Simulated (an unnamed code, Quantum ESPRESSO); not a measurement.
# Monolayer H-MoSe2: surface electronic structure, part 2 of 6

Wanted: the bands by layer, the work function or ionisation potential, and valence spectra of monolayer H-MoSe2.

What experiments report for this system:
- Band energy, valence band maximum at K minus that at Gamma: 0.44 eV (micro-ARPES; exfoliated monolayer, graphene cap, graphite support; 110 K; Monolayer on graphite with graphene cap; analyzer energy resolution about 50 meV). “Determination of band offsets, hybridization, and exciton binding in 2D semiconductor heterostructures”, 2017, pmc:5298850.
- Spin–orbit splitting, valence band splitting at K: 180 meV (ARPES (earlier work); monolayer MoSe2; rounded literature value quoted for comparison). Quoted in “Electronic Structure, Surface Doping, and Optical Response in Epitaxial WSe2 Thin Films”, 2016, arxiv:1603.06308.
- Band energy, STS feature V4 (band 3 near Gamma), depth below VBM: 1.42 eV (STS dI/dV peak; MBE ~0.8 ML film on epitaxial bilayer graphene; 5 K; STS peak assigned to band 3 by comparison with ARPES, whose printed band 3 value (1.08 eV) does not match). “Observation of giant bandgap renormalization and excitonic effects in a monolayer transition metal dichalcogenide semiconductor”, 2014, arxiv:1404.2331.

The unnamed code and Quantum ESPRESSO 7.5; DFT, PBEsol, plane-wave PAW, default files, scalar-relativistic (the session's first sound run).

So far, gap on the k-mesh (eV): step 2 (relaxing the atoms) 1.59.

## (3) Layer-resolved bands, DOS and potential

The main run: bands along the zone's path, the projected DOS and the planar potential.

input.yaml

```yaml
crystal:
  lattice:
    - [3.235761077, -3.0e-10, 0.0]
    - [-1.6178805383, 2.8022512934, 0.0]
    - [0.0, 0.0, 18.2255359994]
  atoms:
    - { symbol: Se, position: [0.0, 0.0, 0.5916481442] }
    - { symbol: Mo, position: [0.3333333333, 0.6666666667, 0.4999397769] }
    - { symbol: Se, position: [0.0, 0.0, 0.4082347449] }
kpoints:
  mp_grid: { grid: [12, 12, 1] }
scf:
  occupations: { method: fermi_dirac, width: 0.02 }
  n_extra_bands: 8
hamiltonian:
  xc: pbesol
  pseudopotentials: { kind: paw }
output:
  forces: true
  write_potential: true
  volumetric_format: []
  efg: { contact_densities: true }
  dos:
    projected: true
    de: 0.05
    e_range: [-30, 12]
    method: { smearing: { sigma: 0.12, scheme: gaussian } }
  eigenstates:
    kpoints:
      - [0.33333333, 0.33333333, 0.0]
      - [0.31666667, 0.31666667, 0.0]
      - [0.3, 0.3, 0.0]
      - [0.28333333, 0.28333333, 0.0]
      - [0.26666667, 0.26666667, 0.0]
      - [0.25, 0.25, 0.0]
      # [... 40 more points ...]
      - [0.36666667, 0.26666667, 0.0]
      - [0.35, 0.3, 0.0]
    e_range: [-8.0, 6.0]
    unfold:
      supercell_matrix: [[1, 0, 0], [0, 1, 0], [0, 0, 1]]
      layers:
        axis: 3
        edges: [0.188762, 0.431161, 0.467021, 0.532862, 0.568812, 0.811121]
```

Run with:

```sh
$ dft run input.yaml --threads 4 --pin off --max-ram 12288MiB --backend cpu --events-out ev --progress --plain --runs-dir out
```

Numbers of over 12 decimals in the logs are rounded to 6 here.

The program printed:

```text
Warning: the atoms were moved onto the symmetric positions of the space group found under crystal.symmetry.tolerance 1.0e-5 (fractional; no operation is sought that the atoms, as they stand in a round, miss by more than twice it, and no atom is moved by as much as it), and the run uses the moved positions. Before a round's move an operation carried an atom to 4.05e-5 Å from where it should land, the largest such dist [...]
[...]
Mo: output.efg is read without spin–orbit coupling, which moves field gradients at and beside such atoms by some per cent and up to a factor of two; PAW files take it under magnetization.noncollinear and magnetization.spin_orbit
[...]
Crystal: 3 atoms, lattice volume = 165.259 Å³
Basis set: ecut = 420 eV, 3313 PW (Γ), exchange–correlation on 48×48×250 points (8 copies of the dense FFT grid, shifted against one another)
Bands: 31, of which v1, the nominal top of the filled ones, is band 23 counted from 1 (22 counted from 0)
Symmetry: 12 space group operations
[...]
k-points: 19 of 144 (time reversal used)
[...]
SCF iter   1: F=—  HF=-15747.983953 eV  |F-HF|=—  |Δ(HF+E_count)|=         —  Δρ=3.51e-3  dr2=8.45e-3  ethr=1.77e-3  ⟨swp⟩=9.4  Hψ=2947  notcnv=0  defer=2
[...]
SCF iter   7: F=-15747.986532 eV  HF=-15747.986532 eV  |F-HF|=1.27e-8  |Δ(HF+E_count)|=   7.39e-8  Δρ=2.13e-6  dr2=5.22e-9  ethr=1.86e-10  ⟨swp⟩=10.9  Hψ=4007  notcnv=0
SCF 1 converged in 7 iterations: F = -15747.986532 eV  dr2 = 5.22e-9
[...]
NSCF: frozen V_eff on 48 k-points
[...]
SCF converged after 7 iterations
Free energy (F): -15747.986532 eV
[...]
Internal energy: -15747.986532 eV  (E = F + TS)
E sigma→0 (E₀):  -15747.986532 eV
Fermi energy:    1.786015 eV
[...]
--- Forces (eV/Å), atoms counted from 1 ---
  atom   1  Se     0.00000000    -0.00000000     0.05804186
  atom   2  Mo    -0.00000000     0.00000000    -0.00000000
  atom   3  Se     0.00000000    -0.00000000    -0.05804186
  max |Σ_I F_I| component: 4.16e-17 eV/Å
--- PAW observables at the nuclei: V_zz in 10²¹ V/m², potentials from the cell's mean, atoms counted from 1 ---
  atom   1  Se V_zz =   -10.844203   η = 0.0000   by run symmetry: allowed
            electrostatic potential = -4702.358538 V   contact ρ = 262403.146754 e/Å³
  atom   2  Mo V_zz =    -6.050367   η = 0.0000   by run symmetry: allowed
            electrostatic potential = -6341.107137 V   contact ρ = 594300.239008 e/Å³
  atom   3  Se V_zz =   -10.844203   η = 0.0000   by run symmetry: allowed
            electrostatic potential = -4702.358538 V   contact ρ = 262403.146754 e/Å³
--- Band table (eV; the first three rows and the last of 19) ---
  k-point 0: bands = [... 19 lower, -1.0532, -0.0538, -0.0538, 0.5414, 4.0829, 4.0829, 4.3308, 4.3308, ... 4 higher]
  k-point 1: bands = [... 19 lower, -0.9958, -0.2227, 0.0444, 0.5280, 3.7772, 3.8431, 4.1705, 4.2339, ... 4 higher]
  k-point 2: bands = [... 19 lower, -0.7015, -0.6221, -0.0380, 0.4067, 3.1173, 3.4699, 3.7976, 4.5663, ... 4 higher]
  k-point 18: bands = [... 19 lower, -2.4396, -2.1151, -1.2426, 1.0029, 2.6897, 3.5186, 4.2863, 5.7149, ... 4 higher]
```

The job ended after 13 s (4 threads of Intel Xeon at 2.70GHz, shared host; peak memory 0.6 GiB; 44 s of CPU time).

Reading the cycles: dr2 is the Hartree energy of the density residual (eV), the measure of convergence; HF is the Harris–Foulkes estimate of the energy, which meets the free energy F at convergence.

This step gave:

```
free energy                                                         : -15747.9865 eV
Fermi energy                                                        : 1.786 eV
symmetry operations                                                 : 12
zero of energy                                                      : valence-band maximum
share of occupied states in no projected shell                      : 0.0096 of the occupied states in the window
ionisation potential, upper face                                    : 5.316 eV
upper vacuum level less the lowest empty level (Kohn–Sham affinity) : 3.728 eV
ionisation potential, lower face                                    : 5.316 eV
```

A(k,E), total over k along the path and E. Zero: valence-band maximum.

Values in eV⁻¹, 12 rows by 16 columns, each cell a mean:
```
0.2 0.3 0.9 1.0 1.0 0.5 0.6 0.4 0.8 1.0 1.0 1.6 1.8 1.8 0.6 0.2
1.7 1.9 1.5 0.7 1.1 3.1 3.4 3.6 2.1 1.5 1.1 0.6 0.7 1.1 1.9 1.7
1.2 1.2 1.5 2.2 2.0 0.6 0.1 0.2 1.2 1.6 1.9 1.8 1.4 1.1 1.0 1.2
0.1 0.1 0.2 0.2 0.1 0.1 0.1 0.1 0.1 0.1 0.1 0.1 0.1 0.1 0.1 0.1
1.0 0.7 0.2 0.1 0.2 0.3 0.3 0.3 0.2 0.1 0.1 0.2 0.3 0.7 0.9 1.0
0.1 0.4 1.3 2.0 1.9 2.2 2.6 2.5 2.0 1.9 1.9 1.9 1.8 0.8 0.2 0.1
0.7 1.0 1.0 1.1 1.7 2.0 2.7 2.2 2.0 2.0 1.3 1.1 1.0 1.6 1.1 0.7
1.2 1.0 0.9 1.0 1.7 1.7 0.5 1.2 1.8 0.5 0.9 1.1 1.1 1.1 1.7 1.3
1.9 2.1 2.1 2.1 0.7 0.1 0.1 0.1 0.3 1.7 1.4 1.0 1.0 1.0 1.3 1.8
1.4 1.2 1.4 1.0 0.6 0.1 0.1 0.1 0.3 0.9 1.2 1.1 0.8 0.7 0.5 1.3
1.0 0.9 0.3 0.1 0.5 0.9 0.9 1.0 0.8 0.2 0.5 1.0 1.2 1.4 1.6 1.1
0.0 0.0 0.0 0.0 0.0 0.0 0.1 0.0 0.0 0.0 0.0 0.1 0.2 0.1 0.1 0.0
```
Columns: k along the path (Å⁻¹) from 0 to 3.06; rows upwards: E (eV) from -6.92 to 4.27.

A(k,E), top over k along the path and E. Zero: valence-band maximum.

Values in eV⁻¹, 12 rows by 16 columns, each cell a mean:
```
0.03 0.05 0.17 0.23 0.25 0.15 0.20 0.13 0.22 0.26 0.26 0.36 0.40 0.37 0.09 0.03
0.28 0.27 0.21 0.12 0.28 0.86 1.01 1.03 0.56 0.31 0.20 0.09 0.08 0.13 0.30 0.28
0.10 0.13 0.22 0.40 0.45 0.14 0.03 0.05 0.29 0.35 0.32 0.19 0.08 0.07 0.07 0.10
0.01 0.01 0.03 0.05 0.03 0.02 0.01 0.01 0.02 0.02 0.02 0.01 0.01 0.01 0.01 0.01
0.09 0.07 0.03 0.02 0.03 0.05 0.06 0.06 0.04 0.02 0.02 0.04 0.07 0.13 0.11 0.09
0.02 0.06 0.26 0.45 0.45 0.44 0.40 0.44 0.45 0.37 0.34 0.40 0.42 0.17 0.03 0.02
0.20 0.31 0.30 0.24 0.28 0.28 0.43 0.32 0.28 0.43 0.37 0.31 0.28 0.46 0.31 0.19
0.39 0.29 0.23 0.22 0.35 0.31 0.08 0.20 0.35 0.11 0.16 0.21 0.21 0.24 0.51 0.42
0.53 0.58 0.54 0.50 0.13 0.01 0.01 0.01 0.05 0.39 0.36 0.22 0.21 0.21 0.32 0.50
0.41 0.32 0.36 0.21 0.12 0.02 0.01 0.01 0.05 0.19 0.30 0.34 0.26 0.22 0.14 0.39
0.26 0.24 0.08 0.02 0.09 0.19 0.19 0.19 0.17 0.04 0.11 0.29 0.36 0.41 0.47 0.27
0.01 0.01 0.01 0.00 0.00 0.01 0.01 0.01 0.01 0.00 0.01 0.02 0.07 0.04 0.02 0.01
```
Columns: k along the path (Å⁻¹) from 0 to 3.06; rows upwards: E (eV) from -6.92 to 4.27.

A(k,E), middle over k along the path and E. Zero: valence-band maximum.

Ten even steps from '_' (0.01 eV⁻¹) to '@' (2.10 eV⁻¹), each cell a mean:
```
______..::::::::__________________..::::::::::::--::::______
::______________::::....::......::..____..::::::::::..__..::
--====..__________::==**++**++--..__..::..________..==**==--
----==%%%%##**++++==--______::====++==....::==++++++--::----
..--==--::..::----..__________..----==**%%##****++++++==--..
==::____::----::____________________..__________________::==
____________________________________________________________
____________________________________________________________
++==--____________________________________________..::==++++
____::====----------::::::::::::::..____....::--::....______
__________..::::....--++++++--....--****==--::..::__________
____________::--====::........==**--....__________..________
......____..____::::++@@@@@@**::..::::..............::......
________..____....====..__..--==..____..::::......__________
....::::......::==..__________..==..____________........::..
::::::::::::--::__________________::--____..____....::::..::
..________..__________________________::::::::::::....__....
______......::::__________________..::______________________
....::....______::::..______..::--..__....__________........
____________________::::--::::____________....____..________
____________________________________________________________
____________________________________________________________
```
Columns: k along the path (Å⁻¹) from 0 to 3.06; rows upwards: E (eV) from -6.92 to 4.27.

Peaks of A(k,E) at the labelled points: for each region the eleven nearest the zero at most, each over 6 % of that point's highest, and the highest may be left out; weight and spread sum the levels within three half widths or 0.3 eV, so near peaks share levels. Peaks of the spectral function, the first 40 of 78 rows:

```tsv
point	weight on	E (eV)	A (1/eV)	weight near the peak	rms spread of levels (eV)
K	total	-5.3	4.083	1	0
K	total	-4.76	4.137	1	0
K	total	-4.18	4.126	1	0
K	total	-3.44	4.285	1	0
K	total	-3.12	4.281	1	0
K	total	-2.24	4.006	1	0
K	total	0	4.003	1	0
K	total	1.68	4.035	1	0
K	total	2.52	4.04	1	0
K	total	3.28	4.052	1	0
K	top	-5.3	0.996	0.242	0
K	top	-4.76	1.306	0.318	0
K	top	-4.18	1.177	0.285	0
K	top	-3.44	1.02	0.228	0
K	top	-3.12	1.632	0.392	0
K	top	-2.24	1.038	0.258	0
K	top	0	0.37	0.092	0
K	top	1.68	0.182	0.043	0
K	top	2.52	0.933	0.234	0
K	top	3.28	0.467	0.114	0
K	middle	-5.3	0.722	0.179	0
K	middle	-4.76	0.301	0.067	0
K	middle	-4.18	0.723	0.175	0
K	middle	-3.44	1.536	0.381	0
K	middle	-3.14	0.245	0.035	0
K	middle	-2.24	0.9	0.225	0
K	middle	0	2.816	0.706	0
K	middle	1.68	2.476	0.616	0
K	middle	2.52	1.526	0.373	0
K	middle	3.28	2.523	0.626	0
Γ	total	-5.66	3.99	1	0
Γ	total	-2.1	11.12	3	0.023
Γ	total	-1.06	8.109	2	0
Γ	total	-0.46	4.145	1	0
Γ	total	3.08	8.743	4	0.124
Γ	total	3.32	8.741	4	0.124
Γ	top	-5.66	0.81	0.203	0
Γ	top	-2.08	1.814	0.491	0.023
Γ	top	-1.06	1.137	0.279	0
Γ	top	-0.46	0.723	0.175	0
```

The DOS has structure finer than the step of the table below, so its rows give means over 1 eV, whole bins alone (the curve runs from -16.2 to 6.16 eV). Peaks (eV: height): total -12.4: 4.51, -4.9: 3.92, -3.8: 5.40, 2.5: 5.36; Se 4p -4.9: 2.52, -3.8: 3.26, -3.1: 2.67, -1.4: 2.49; Mo 4d -0.5: 1.82, 2.0: 2.38, 2.5: 3.30, 4.2: 1.64; Se 4s -12.4: 3.81; Mo 5s -14.1: 0.210, -13.7: 0.198, -3.8: 0.222, 5.9: 0.416.

* holds the states left over by the projection beside any projected weight of its own. The DOS by E, zero at the valence-band maximum; means over each step; values in states/eV/cell:

```tsv
E (eV)	total	Se 4p	Mo 4d	Se 4s	Mo 5s	Mo 5p*
-15	0.0175	2.1e-4	8.1e-5	0.0106	0.00655	1.4e-5
-14	0.524	0.0166	0.00660	0.349	0.148	0.00273
-13	2.11	0.0752	0.153	1.75	0.105	0.0193
-12	1.35	0.0196	0.168	1.14	0.0117	0.00738
-11	0	0	0	0	0	0
-10	0	0	0	0	0	0
-9	0	0	0	0	0	0
-8	0	0	0	0	0	0
-7	0	0	0	0	0	0
-6	0.458	0.312	0.0930	0.0125	0.0345	0.00673
-5	2.49	1.60	0.729	0.0521	0.0718	0.0374
-4	2.18	1.34	0.593	0.128	0.0761	0.0398
-3	2.41	1.44	0.868	0.0483	0.0196	0.0323
-2	2.81	1.71	0.979	0.0678	0.0114	0.0460
-1	2.81	1.50	1.19	0.0323	0.0194	0.0604
0	0.844	0.297	0.520	0.00309	0.00884	0.0156
1	0.0286	0.0114	0.0156	4.0e-4	2.1e-4	0.00105
2	3.21	0.994	2.04	0.0481	0.0389	0.0908
3	2.70	1.08	1.41	0.0728	0.0199	0.120
4	1.92	0.934	0.842	0.0641	2.9e-5	0.0837
5	0.558	0.0638	0.0798	0.0197	0.0248	0.370
```

Sums over each group's atoms; a table of it gives point samples, which can step over narrow peaks. Table of DOS of the group by E, zero at the valence-band maximum; values in states/eV:

```tsv
E (eV)	layer 2: Mo 4d	layer 1: Se 4p	layer 3: Se 4p	layer 1: Se 4s	layer 3: Se 4s	layer 2: Mo 5s
-15	0	0	0	0	0	0
-14	0.00455	0.00652	0.00652	0.136	0.136	0.128
-13	0.122	0.0405	0.0405	0.777	0.777	0.0942
-12	0.0276	8.6e-4	8.6e-4	0.0848	0.0848	4.1e-4
-11	0	0	0	0	0	0
-10	0	0	0	0	0	0
-9	0	0	0	0	0	0
-8	0	0	0	0	0	0
-7	0	0	0	0	0	0
-6	0.0384	0.0804	0.0804	0.00245	0.00245	0.0185
-5	1.11	1.24	1.24	0.0397	0.0397	0.0856
-4	0.748	0.776	0.776	0.0815	0.0815	0.0880
-3	1.04	0.779	0.779	0.0221	0.0221	0.0181
-2	0.937	0.972	0.972	0.0543	0.0543	0.00222
-1	0.920	0.848	0.848	0.0120	0.0120	0.0216
0	0.258	0.0369	0.0369	9.3e-5	9.3e-5	0.00284
1	0	0	0	0	0	0
2	2.32	0.456	0.456	0.0120	0.0120	0.0280
3	1.16	0.490	0.490	0.0255	0.0255	0.0120
4	1.20	0.711	0.711	0.0332	0.0332	0
5	0.0104	0.00634	0.00634	0.00580	0.00580	0.0226
6	0.0362	0.0253	0.0253	0.0145	0.0145	0.243
```

This run's widths, added to any smearing of the DOS itself: Gaussian 0.3 eV, Lorentzian 0.05 eV plus 0.08 an eV of depth. Table of intensity by binding energy, zero at the valence-band maximum; values in % of the maximum within 13 eV:

```tsv
binding energy (eV)	21.2 eV	150 eV	1486.7 eV	8047.8 eV
-1.0	1.62	1.63	1.81	0.681
-0.5	2.80	2.67	2.99	0.977
0.0	21.8	19.2	21.1	4.24
0.5	92.8	80.6	90.3	20.1
1.0	85.0	72.5	84.3	22.5
1.5	97.8	84.0	98.5	28.5
2.0	90.3	79.4	92.8	29.0
2.5	65.8	57.0	66.2	18.8
3.0	84.2	73.3	85.5	25.4
3.5	74.0	69.0	79.9	29.0
4.0	68.4	65.3	75.2	28.6
4.5	46.9	41.8	49.1	16.5
5.0	73.5	64.5	76.0	24.7
5.5	45.2	40.6	47.7	16.6
6.0	17.2	16.1	18.8	7.19
6.5	5.87	6.25	7.04	3.15
7.0	3.04	3.93	4.23	2.32
7.5	1.94	3.21	3.30	2.18
8.0	1.37	3.04	2.99	2.31
8.5	1.03	3.20	3.03	2.65
9.0	0.812	3.66	3.36	3.23
9.5	0.656	4.51	4.04	4.16
10.0	0.543	5.99	5.27	5.71
10.5	0.458	8.71	7.58	8.48
11.0	0.391	14.3	12.3	14.1
11.5	-	27.9	24.0	27.7
12.0	-	62.9	53.9	62.6
12.5	-	98.8	84.6	98.7
13.0	-	85.6	73.3	86.3
13.5	-	57.0	48.7	57.9
14.0	-	34.6	29.6	35.4
14.5	-	20.3	17.3	20.8
15.0	-	11.4	9.73	11.6
15.5	-	6.95	5.97	7.03
16.0	-	4.73	4.07	4.75
```

Maxima picked by a test of local sharpness, so broad peaks and shoulders can be missing; peaks within 0.45 eV of a curve's cut are left out. Valence peaks, by row:

```tsv
photon energy (eV)	binding energy (eV)	height (% of the maximum within 13 eV)	main shell	its share (%)
21.2	5.017	74.16	Se 4p	65.87
21.2	3.767	80.98	Se 4p	65.85
21.2	3.117	85.87	Se 4p	62.51
21.2	1.567	99.22	Se 4p	59.72
21.2	0.6669	100	Mo 4d	58.02
150	12.57	100	Se 4s	92.83
150	5.017	65.08	Se 4p	56.88
150	3.767	77.93	Se 4p	51.85
150	3.117	75.12	Se 4p	54.15
150	1.567	85.44	Se 4p	52.55
150	0.6669	86.95	Mo 4d	60.15
1487	12.57	85.61	Se 4s	91.22
1487	5.017	76.69	Se 4p	63.97
1487	3.767	89.53	Se 4p	59.81
1487	3.117	88.01	Se 4p	61.25
1487	1.567	100	Se 4p	59.51
1487	0.6669	97.74	Mo 4d	54.35
8048	12.57	100	Se 4s	98.03
8048	5.017	24.89	Se 4p	68.66
8048	3.767	34.51	Se 4p	54.06
8048	1.867	29.6	Se 4p	68.46
8048	0.8669	23.42	Se 4p	69.97
```

From the valence-band maximum. Table of planar mean, electrostatic potential by z:

z (Å), planar mean, electrostatic potential (eV) and a bar from the least value:
```
        0        5.3 ##############################
        1        5.3 ##############################
        2        5.3 ##############################
        3        5.3 ##############################
        4        5.3 ##############################
        5        5.3 ##############################
        6        4.6 #############################
        7       -3.8 ##################
        8       -5.4 ################
        9      -17.0 
       10       -5.8 ###############
       11       -4.6 #################
       12        3.8 ############################
       13        5.2 ##############################
       14        5.3 ##############################
       15        5.3 ##############################
       16        5.3 ##############################
       17        5.3 ##############################
       18        5.3 ##############################
```

Shapes are the site's partial DOS without matrix elements, which overweights lines from ligand s bands. The intensity by emission energy less the core level's binding energy, zero at the valence-band maximum; read off at these points; values in % of the unpolarised maximum:

```tsv
emission energy less the core level's binding energy (eV)	Se K-beta valence	Se K-beta valence, E along x	Se K-beta valence, E along y	Se K-beta valence, E along z	Se L3-N1	Mo L-beta2
-16.0	2.38	2.42	2.42	2.30	12.3	2.66
-15.0	3.07	3.16	3.16	2.89	25.0	3.99
-14.0	4.07	4.25	4.25	3.70	54.6	6.66
-13.0	5.06	5.30	5.30	4.58	95.2	10.6
-12.0	5.57	5.74	5.74	5.23	78.5	10.8
-11.0	6.18	6.30	6.30	5.95	32.8	7.80
-10.0	7.66	7.80	7.80	7.38	15.1	6.67
-9.0	10.5	10.8	10.8	9.98	8.62	7.45
-8.0	15.9	16.5	16.5	14.7	5.76	10.2
-7.0	26.9	28.4	28.4	24.0	4.59	16.9
-6.0	48.9	51.8	51.8	43.0	5.15	33.0
-5.0	75.0	76.5	76.5	72.0	7.20	55.9
-4.0	91.3	86.3	86.3	101	10.4	71.8
-3.0	99.2	92.1	92.1	113	8.37	87.6
-2.8	99.7	92.3	92.3	114	7.71	89.9
-2.4	100.0	91.6	91.6	117	7.18	93.8
-2.0	99.1	89.8	89.8	118	7.13	97.1
-1.0	83.4	76.0	76.0	98.0	4.71	98.8
0.0	50.8	47.7	47.7	57.1	2.26	66.1
1.0	26.3	24.8	24.8	29.3	1.25	27.9
```

[end of part 2 of 6]

[Logs are printed without paths, hosts, clocks, repeated set-up lines and the standing remarks that a program may print on its own settings, such as how far it seeks lower states.]

[Hosts, paths, dates, database ids (printed as entryN), source tags and the programs' standing remarks are cut or masked in the printed files.]

[Maps of the electrostatic potential energy from the unnamed code leave out the sawtooth potential of an applied field or a dipole correction, so their vacuum need not be flat; work functions include it.]
